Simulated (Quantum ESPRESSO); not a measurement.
# The (001) face of hcp Sc (6-atom slab): surface electronic structure, part 3 of 6

How far below the vacuum do the levels of the (001) face of hcp Sc (6-atom slab) lie, and where along the normal do they sit?

Quantum ESPRESSO 7.5; DFT, PBEsol, plane waves, ultrasoft GBRV pseudopotentials, scalar-relativistic.

So far. Step 2 (The crystal that the slab is cut from): The run ends at a pressure of -3.10 GPa.

## Step 4: Self-consistent run

The self-consistent run comes first.

scf.in reads:

```
&control
  calculation = 'scf'
  prefix = 'pes'
  outdir = './tmp'
  pseudo_dir = './pp'
  tprnfor = .true.
/
&system
  ibrav = 0
  nat = 6
  ntyp = 1
  ecutwfc = 40.0
  ecutrho = 200.0
  occupations = 'smearing'
  nbnd = 43
  smearing = 'fd'
  degauss = 0.00367
/
&electrons
  conv_thr = 3.6e-08
  mixing_beta = 0.3
  electron_maxstep = 120
  mixing_mode = 'local-TF'
/
ATOMIC_SPECIES
Sc 44.9559 sc_pbesol_v1.uspp.F.UPF
CELL_PARAMETERS angstrom
 3.309000120 0.000000000 0.000000000
 -1.654500060 2.865676830 0.000000000
 0.000000000 0.000000000 29.183250050
ATOMIC_POSITIONS crystal
Sc 0.333333330 0.666666670 0.715433980
Sc 0.666666670 0.333333330 0.631987000
Sc 0.333333330 0.666666670 0.545174030
Sc 0.666666670 0.333333330 0.454825970
Sc 0.333333330 0.666666670 0.368013000
Sc 0.666666670 0.333333330 0.284566020
K_POINTS automatic
12 12 1 0 0 0
```

Launch:

```bash
$ OMP_NUM_THREADS=1 mpirun -n 4 pw.x -nk 4 -in scf.in > scf.out
```

What it wrote:

```text
[banner, memory and clock lines left out]
Program PWSCF v.7.5 starts

          URL

     Message from routine setup:
     using ibrav=0 with symmetry is DISCOURAGED, use correct ibrav instead

     G-vector sticks info

     bravais-lattice index     =            0
     lattice parameter (alat)  =       6.2531  a.u.
     unit-cell volume          =    1867.4727 (a.u.)^3
     number of atoms/cell      =            6
     number of atomic types    =            1
     number of electrons       =        66.00
     number of Kohn-Sham states=           43
     kinetic-energy cutoff     =      40.0000  Ry
     charge density cutoff     =     200.0000  Ry
     scf convergence threshold =      3.6E-08
     mixing beta               =       0.3000
     number of iterations used =            8  local-TF  mixing
     Exchange-correlation= SLA  PW   PSX  PSC
                           (   1   4  10   8   0   0   0)

     celldm(1)=   6.253104  celldm(2)=   0.000000  celldm(3)=   0.000000
     celldm(4)=   0.000000  celldm(5)=   0.000000  celldm(6)=   0.000000

     crystal axes: (cart. coord. in units of alat)
               a(1) = (   1.000000   0.000000   0.000000 )
               a(2) = (  -0.500000   0.866025   0.000000 )
               a(3) = (   0.000000   0.000000   8.819356 )

     reciprocal axes: (cart. coord. in units 2 pi/alat)
               b(1) = (  1.000000  0.577351 -0.000000 )
               b(2) = (  0.000000  1.154701  0.000000 )
               b(3) = (  0.000000 -0.000000  0.113387 )

     PseudoPot. # 1 for Sc read from file:
     ./pp/sc_pbesol_v1.uspp.F.UPF
     Pseudo is Ultrasoft + core correction, Zval = 11.0
     Generated by new atomic code, or converted to UPF format
     Using radial grid of  849 points,  6 beta functions with:
                l(1) =   0
                l(2) =   0
                l(3) =   1
                l(4) =   1
                l(5) =   2
                l(6) =   2
     Q(r) pseudized with  6 coefficients,  rinner =    1.200   1.200   1.200
                                                       1.200   1.200

     atomic species   valence    mass     pseudopotential
     Sc               11.00    44.95590     Sc( 1.00)

     12 Sym. Ops., with inversion, found

   Cartesian axes

     site n.     atom                  positions (alat units)
         1        Sc     tau(   1) = (  -0.0000000   0.5773500   6.3096670  )
         2        Sc     tau(   2) = (   0.5000000   0.2886750   5.5737183  )
         3        Sc     tau(   3) = (  -0.0000000   0.5773500   4.8080839  )
         4        Sc     tau(   4) = (   0.5000000   0.2886750   4.0112721  )
         5        Sc     tau(   5) = (  -0.0000000   0.5773500   3.2456377  )
         6        Sc     tau(   6) = (   0.5000000   0.2886750   2.5096890  )

     number of k points=    19  Fermi-Dirac smearing, width (Ry)=  0.0037
                       cart. coord. in units 2pi/alat
        k(    1) = (   0.0000000   0.0000000   0.0000000), wk =   0.0138889
        k(    2) = (   0.0000000   0.0962251   0.0000000), wk =   0.0833333
        k(    3) = (   0.0000000   0.1924502   0.0000000), wk =   0.0833333
        k(    4) = (   0.0000000   0.2886753   0.0000000), wk =   0.0833333
        k(    5) = (   0.0000000   0.3849004   0.0000000), wk =   0.0833333
        k(    6) = (   0.0000000   0.4811254   0.0000000), wk =   0.0833333
        k(    7) = (   0.0000000  -0.5773505   0.0000000), wk =   0.0416667
        k(    8) = (   0.0833333   0.1443376   0.0000000), wk =   0.0833333
        k(    9) = (   0.0833333   0.2405627   0.0000000), wk =   0.1666667
        k(   10) = (   0.0833333   0.3367878   0.0000000), wk =   0.1666667
        k(   11) = (   0.0833333   0.4330129   0.0000000), wk =   0.1666667
        k(   12) = (   0.0833333   0.5292380   0.0000000), wk =   0.1666667
        k(   13) = (   0.1666667   0.2886753   0.0000000), wk =   0.0833333
        k(   14) = (   0.1666667   0.3849004   0.0000000), wk =   0.1666667
        k(   15) = (   0.1666667   0.4811254   0.0000000), wk =   0.1666667
        k(   16) = (   0.1666667   0.5773505   0.0000000), wk =   0.0833333
        k(   17) = (   0.2500000   0.4330129   0.0000000), wk =   0.0833333
        k(   18) = (   0.2500000   0.5292380   0.0000000), wk =   0.1666667
        k(   19) = (   0.3333333   0.5773505   0.0000000), wk =   0.0277778

     Dense  grid:    89139 G-vectors     FFT dimensions: (  30,  30, 250)

     Smooth grid:    63991 G-vectors     FFT dimensions: (  25,  25, 225)

     Check: negative core charge=   -0.000003

     Initial potential from superposition of free atoms

     starting charge      65.9865, renormalised to      66.0000

     negative rho (up, down):  1.188E-03 0.000E+00
     Starting wfcs are   78 randomized atomic wfcs

     per-process dynamical memory:    88.1 Mb

     Self-consistent Calculation

     iteration #  1     ecut=    40.00 Ry     beta= 0.30
     Davidson diagonalization with overlap
     ethr =  1.00E-02,  avg # of iterations =  2.0

     negative rho (up, down):  1.551E-04 0.000E+00

     total energy              =    -565.44697699 Ry
     estimated scf accuracy    <       3.53599679 Ry

     iteration #  2     ecut=    40.00 Ry     beta= 0.30
     Davidson diagonalization with overlap
     ethr =  5.36E-03,  avg # of iterations =  1.0

     negative rho (up, down):  3.232E-06 0.000E+00

     total energy              =    -565.29232167 Ry
     estimated scf accuracy    <       1.86594105 Ry

     iteration #  3     ecut=    40.00 Ry     beta= 0.30
     Davidson diagonalization with overlap
     ethr =  2.83E-03,  avg # of iterations =  1.2

     negative rho (up, down):  5.931E-07 0.000E+00

     total energy              =    -565.33695028 Ry
     estimated scf accuracy    <       0.18440073 Ry

     iteration #  4     ecut=    40.00 Ry     beta= 0.30
     Davidson diagonalization with overlap
     ethr =  2.79E-04,  avg # of iterations =  6.5

     negative rho (up, down):  4.521E-08 0.000E+00

     total energy              =    -565.32622201 Ry
     estimated scf accuracy    <       0.20162859 Ry

     iteration #  5     ecut=    40.00 Ry     beta= 0.30
     Davidson diagonalization with overlap
     ethr =  2.79E-04,  avg # of iterations =  3.4

     negative rho (up, down):  9.421E-08 0.000E+00

     total energy              =    -565.31092930 Ry
     estimated scf accuracy    <       0.87416270 Ry

     iteration #  6     ecut=    40.00 Ry     beta= 0.30
     Davidson diagonalization with overlap
     ethr =  2.79E-04,  avg # of iterations =  1.7

     total energy              =    -565.34458554 Ry
[...]
Davidson diagonalization with overlap
     ethr =  2.95E-05,  avg # of iterations =  1.4

     negative rho (up, down):  3.336E-03 0.000E+00

     total energy              =    -565.34037031 Ry
     estimated scf accuracy    <       0.01011047 Ry

     iteration # 15     ecut=    40.00 Ry     beta= 0.30
     Davidson diagonalization with overlap
     ethr =  1.53E-05,  avg # of iterations =  1.4

     negative rho (up, down):  2.095E-03 0.000E+00

     total energy              =    -565.34004983 Ry
     estimated scf accuracy    <       0.03128496 Ry

     iteration # 16     ecut=    40.00 Ry     beta= 0.30
     Davidson diagonalization with overlap
     ethr =  1.53E-05,  avg # of iterations =  1.0

     negative rho (up, down):  1.365E-03 0.000E+00

     total energy              =    -565.34005348 Ry
     estimated scf accuracy    <       0.00471086 Ry

     iteration # 17     ecut=    40.00 Ry     beta= 0.30
     Davidson diagonalization with overlap
     ethr =  7.14E-06,  avg # of iterations =  4.0

     negative rho (up, down):  1.053E-03 0.000E+00

     total energy              =    -565.34019808 Ry
     estimated scf accuracy    <       0.00030373 Ry

     iteration # 18     ecut=    40.00 Ry     beta= 0.30
     Davidson diagonalization with overlap
     c_bands:  1 eigenvalues not converged
     ethr =  4.60E-07,  avg # of iterations =  7.2

     negative rho (up, down):  1.029E-03 0.000E+00

     total energy              =    -565.34018391 Ry
     estimated scf accuracy    <       0.00068133 Ry

     iteration # 19     ecut=    40.00 Ry     beta= 0.30
     Davidson diagonalization with overlap
     ethr =  4.60E-07,  avg # of iterations =  1.5

     negative rho (up, down):  1.025E-03 0.000E+00

     total energy              =    -565.34020355 Ry
     estimated scf accuracy    <       0.00005270 Ry

     iteration # 20     ecut=    40.00 Ry     beta= 0.30
     Davidson diagonalization with overlap
     ethr =  7.98E-08,  avg # of iterations =  1.7

     negative rho (up, down):  1.025E-03 0.000E+00

     total energy              =    -565.34020618 Ry
     estimated scf accuracy    <       0.00000777 Ry

     iteration # 21     ecut=    40.00 Ry     beta= 0.30
     Davidson diagonalization with overlap
     ethr =  1.18E-08,  avg # of iterations =  4.2

     negative rho (up, down):  1.035E-03 0.000E+00

     total energy              =    -565.34020692 Ry
     estimated scf accuracy    <       0.00000025 Ry

     iteration # 22     ecut=    40.00 Ry     beta= 0.30
     Davidson diagonalization with overlap
     ethr =  3.73E-10,  avg # of iterations =  5.7

     negative rho (up, down):  1.051E-03 0.000E+00

     End of self-consistent calculation

          k = 0.0000 0.0000 0.0000 (  8019 PWs)   bands (ev):

   -46.1639 -46.1639 -45.8416 -45.8106 -45.5873 -45.5871 -24.9843 -24.9834
   -24.7182 -24.7182 -24.7182 -24.7182 -24.6984 -24.5323 -24.4142 -24.4142
   -24.3855 -24.3855 -24.2915 -24.2564 -24.1539 -24.1539 -24.1538 -24.1538
    -1.6493  -1.2547  -0.6468   0.1356   0.9810   1.5307   3.4014   3.4076
     3.9851   4.2579   4.5636   4.6857   4.6858   4.7104   4.7106   4.8764
     4.8764   4.8878   4.8881

          k = 0.0000 0.0962 0.0000 (  8003 PWs)   bands (ev):

   -46.1616 -46.1616 -45.8388 -45.8087 -45.5852 -45.5850 -24.9802 -24.9794
   -24.7389 -24.7381 -24.7226 -24.7226 -24.6913 -24.5345 -24.4284 -24.4194
   -24.4082 -24.3891 -24.2864 -24.2583 -24.1709 -24.1701 -24.1579 -24.1577
    -1.4983  -1.1067  -0.5044   0.2719   1.1099   1.6587   3.4265   3.4346
     3.8595   4.1166   4.4442   4.5866   4.6168   4.6887   4.7710   4.8023
     4.8108   4.9536   4.9915

          k = 0.0000 0.1925 0.0000 (  7989 PWs)   bands (ev):

   -46.1551 -46.1551 -45.8309 -45.8035 -45.5795 -45.5793 -24.9693 -24.9690
   -24.7916 -24.7911 -24.7346 -24.7346 -24.6749 -24.5493 -24.4677 -24.4553
   -24.4337 -24.3992 -24.2797 -24.2649 -24.2168 -24.2123 -24.1689 -24.1685
    -1.0607  -0.6802  -0.0974   0.6562   1.4659   2.0053   3.4321   3.4488
     3.5763   3.8416   4.1843   4.2505   4.2621   4.5015   4.6850   4.9300
     4.9759   5.0114   5.0206

          k = 0.0000 0.2887 0.0000 (  7975 PWs)   bands (ev):

   -46.1463 -46.1463 -45.8198 -45.7966 -45.5716 -45.5715 -24.9555 -24.9555
[...]
4.9405   5.0258   5.0595

          k = 0.0000 0.3849 0.0000 (  7989 PWs)   bands (ev):

[...]
4.9031   4.9373   5.0038

          k = 0.0000 0.4811 0.0000 (  7995 PWs)   bands (ev):

[...]
4.7764   4.9375   4.9812

          k = 0.0000-0.5774 0.0000 (  7984 PWs)   bands (ev):

[...]
4.7451   4.9043   5.0206

          k = 0.0833 0.1443 0.0000 (  8007 PWs)   bands (ev):

[...]
4.9503   4.9718   5.0323

          k = 0.0833 0.2406 0.0000 (  7988 PWs)   bands (ev):

[...]
4.9440   5.0415   5.0952

          k = 0.0833 0.3368 0.0000 (  7981 PWs)   bands (ev):

[...]
4.8961   4.9571   5.0263

          k = 0.0833 0.4330 0.0000 (  7988 PWs)   bands (ev):

[...]
4.8228   4.8705   4.9005

          k = 0.0833 0.5292 0.0000 (  7974 PWs)   bands (ev):

[...]
4.6854   4.8485   4.8643

          k = 0.1667 0.2887 0.0000 (  7980 PWs)   bands (ev):

[...]
4.8604   4.9594   5.0748

          k = 0.1667 0.3849 0.0000 (  7973 PWs)   bands (ev):

[...]
4.7238   4.8468   4.9045

          k = 0.1667 0.4811 0.0000 (  7973 PWs)   bands (ev):

[...]
4.5501   4.6538   4.6954

          k = 0.1667 0.5774 0.0000 (  7972 PWs)   bands (ev):

[...]
4.4473   4.6030   4.6295

          k = 0.2500 0.4330 0.0000 (  7956 PWs)   bands (ev):

[...]
4.4448   4.5681   4.6689

          k = 0.2500 0.5292 0.0000 (  7947 PWs)   bands (ev):

[...]
-24.5219 -24.5014 -24.3452 -24.3403 -24.2881 -24.2860 -24.2782 -24.2772
     2.2340   2.3490   2.5116   2.6257   2.6935   2.7639   2.8926   3.0179
     3.1285   3.2915   3.4701   3.6575   3.7512   3.8916   3.9189   4.2232
     4.2857   4.3652   4.4592

          k = 0.3333 0.5774 0.0000 (  7914 PWs)   bands (ev):

   -46.1242 -46.1242 -45.7857 -45.7857 -45.5519 -45.5519 -24.9208 -24.9208
   -24.9201 -24.9201 -24.9089 -24.9089 -24.6380 -24.6380 -24.6225 -24.5609
   -24.5130 -24.5130 -24.3329 -24.3311 -24.3037 -24.3037 -24.2840 -24.2840
     2.6687   2.6687   2.6856   2.7006   2.8253   2.9035   2.9035   2.9090
     2.9396   3.3344   3.3344   3.7129   3.7129   3.8771   3.8781   4.0947
     4.0947   4.3020   4.3020

     the Fermi energy is     3.3538 ev

!    total energy              =    -565.34020698 Ry
     estimated scf accuracy    <       0.00000003 Ry
     smearing contrib. (-TS)   =      -0.00956593 Ry
     internal energy E=F+TS    =    -565.33064105 Ry

     The total energy is F=E-TS. E is the sum of the following terms:
     one-electron contribution =   -3716.76851048 Ry
     hartree contribution      =    1855.05106108 Ry
     xc contribution           =     -78.92508331 Ry
     ewald contribution        =    1375.31189165 Ry

     convergence has been achieved in  22 iterations

     negative rho (up, down):  1.051E-03 0.000E+00

     Forces acting on atoms (cartesian axes, Ry/au):

     atom    1 type  1   force =     0.00000000    0.00000000    0.00098848
     atom    2 type  1   force =    -0.00000000   -0.00000000   -0.00061150
     atom    3 type  1   force =     0.00000000    0.00000000   -0.00772506
     atom    4 type  1   force =     0.00000000    0.00000000    0.00772506
     atom    5 type  1   force =     0.00000000    0.00000000    0.00061150
     atom    6 type  1   force =     0.00000000    0.00000000   -0.00098848

     Total force =     0.011048     Total SCF correction =     0.000813

     XML data file, charge density, pseudopotentials, collected wavefunctions

                                        0.00s GPU  (     463 calls)
```

Wall time 57 s (4 MPI ranks of Intel Xeon Platinum 8375C at 2.90GHz (Ice Lake), shared host).

## Step 5: Planar potential and vacuum level

pp.x writes the bare plus Hartree potential and average.x takes its planar mean, whose flat part in the vacuum is the vacuum level.

pp.in reads:

```
&inputpp
  prefix = 'pes'
  outdir = './tmp'
  filplot = 'v.dat'
  plot_num = 11
/
```

average.in reads:

```
1
v.dat
1.0
400
3
3.779
```

Launch:

```bash
$ OMP_NUM_THREADS=1 pp.x -in pp.in > pp.out
$ OMP_NUM_THREADS=1 average.x < average.in > average.out
```

What it wrote:

```text
[banner, memory and clock lines left out]
Program POST-PROC v.7.5 starts

          URL

     ./tmp/pes.save/

     IMPORTANT: XC functional enforced from input :
     Exchange-correlation= PBESOL
                           (   1   4  10   8   0   0   0)
     Any further DFT definition will be discarded
     Please, verify this is what you really want

     G-vector sticks info

     Check: negative core charge=   -0.000003

     negative rho (up, down):  1.051E-03 0.000E+00

     Calling punch_plot, plot_num =  11
     Writing data to file  v.dat
     Message from routine chdens:
     namelist plot not found or invalid, exiting
```

Wall time 2.5 s (1 MPI rank).

Numbers from this step:

* work function, upper face: 3.524 eV
* work function, lower face: 3.524 eV

The planar mean, electrostatic potential oscillates, so the rows of the table below give means over windows of 2.52 Å about each position, cut where the curve ends. Its maxima inside the range that stand out by 2 % of the span (Å: eV): 9.6: 0.187, 12.0: 0.461, 14.6: 0.878, 17.1: 0.461, 19.6: 0.187. Its minima: 8.3: -12.8, 10.7: -12.2, 13.3: -12.5, 15.9: -12.5, 18.5: -12.2, 20.9: -12.8.

From the Fermi level. The planar mean, electrostatic potential by z; means over each step:

z (Å), planar mean, electrostatic potential (eV) and a bar from the least value:
```
     1.26        3.5 ##############################
     3.78        3.5 ##############################
     6.30        1.9 #########################
     8.82       -5.8 
    11.34       -5.3 ##
    13.86       -5.2 ##
    16.38       -5.4 #
    18.90       -5.5 #
    21.42       -5.2 ##
    23.94        3.3 #############################
    26.46        3.5 ##############################
    28.98        3.5 ##############################
```

(Continued in part 4 of 6.)

[Logs are printed without paths, hosts, clocks, repeated set-up lines and the standing remarks that a program may print on its own settings, such as how far it seeks lower states.]

[Hosts, paths, dates, database ids (printed as entryN), source tags and the programs' standing remarks are cut or masked in the printed files.]

[Maps of the electrostatic potential energy from the unnamed code leave out the sawtooth potential of an applied field or a dipole correction, so their vacuum need not be flat; work functions include it.]
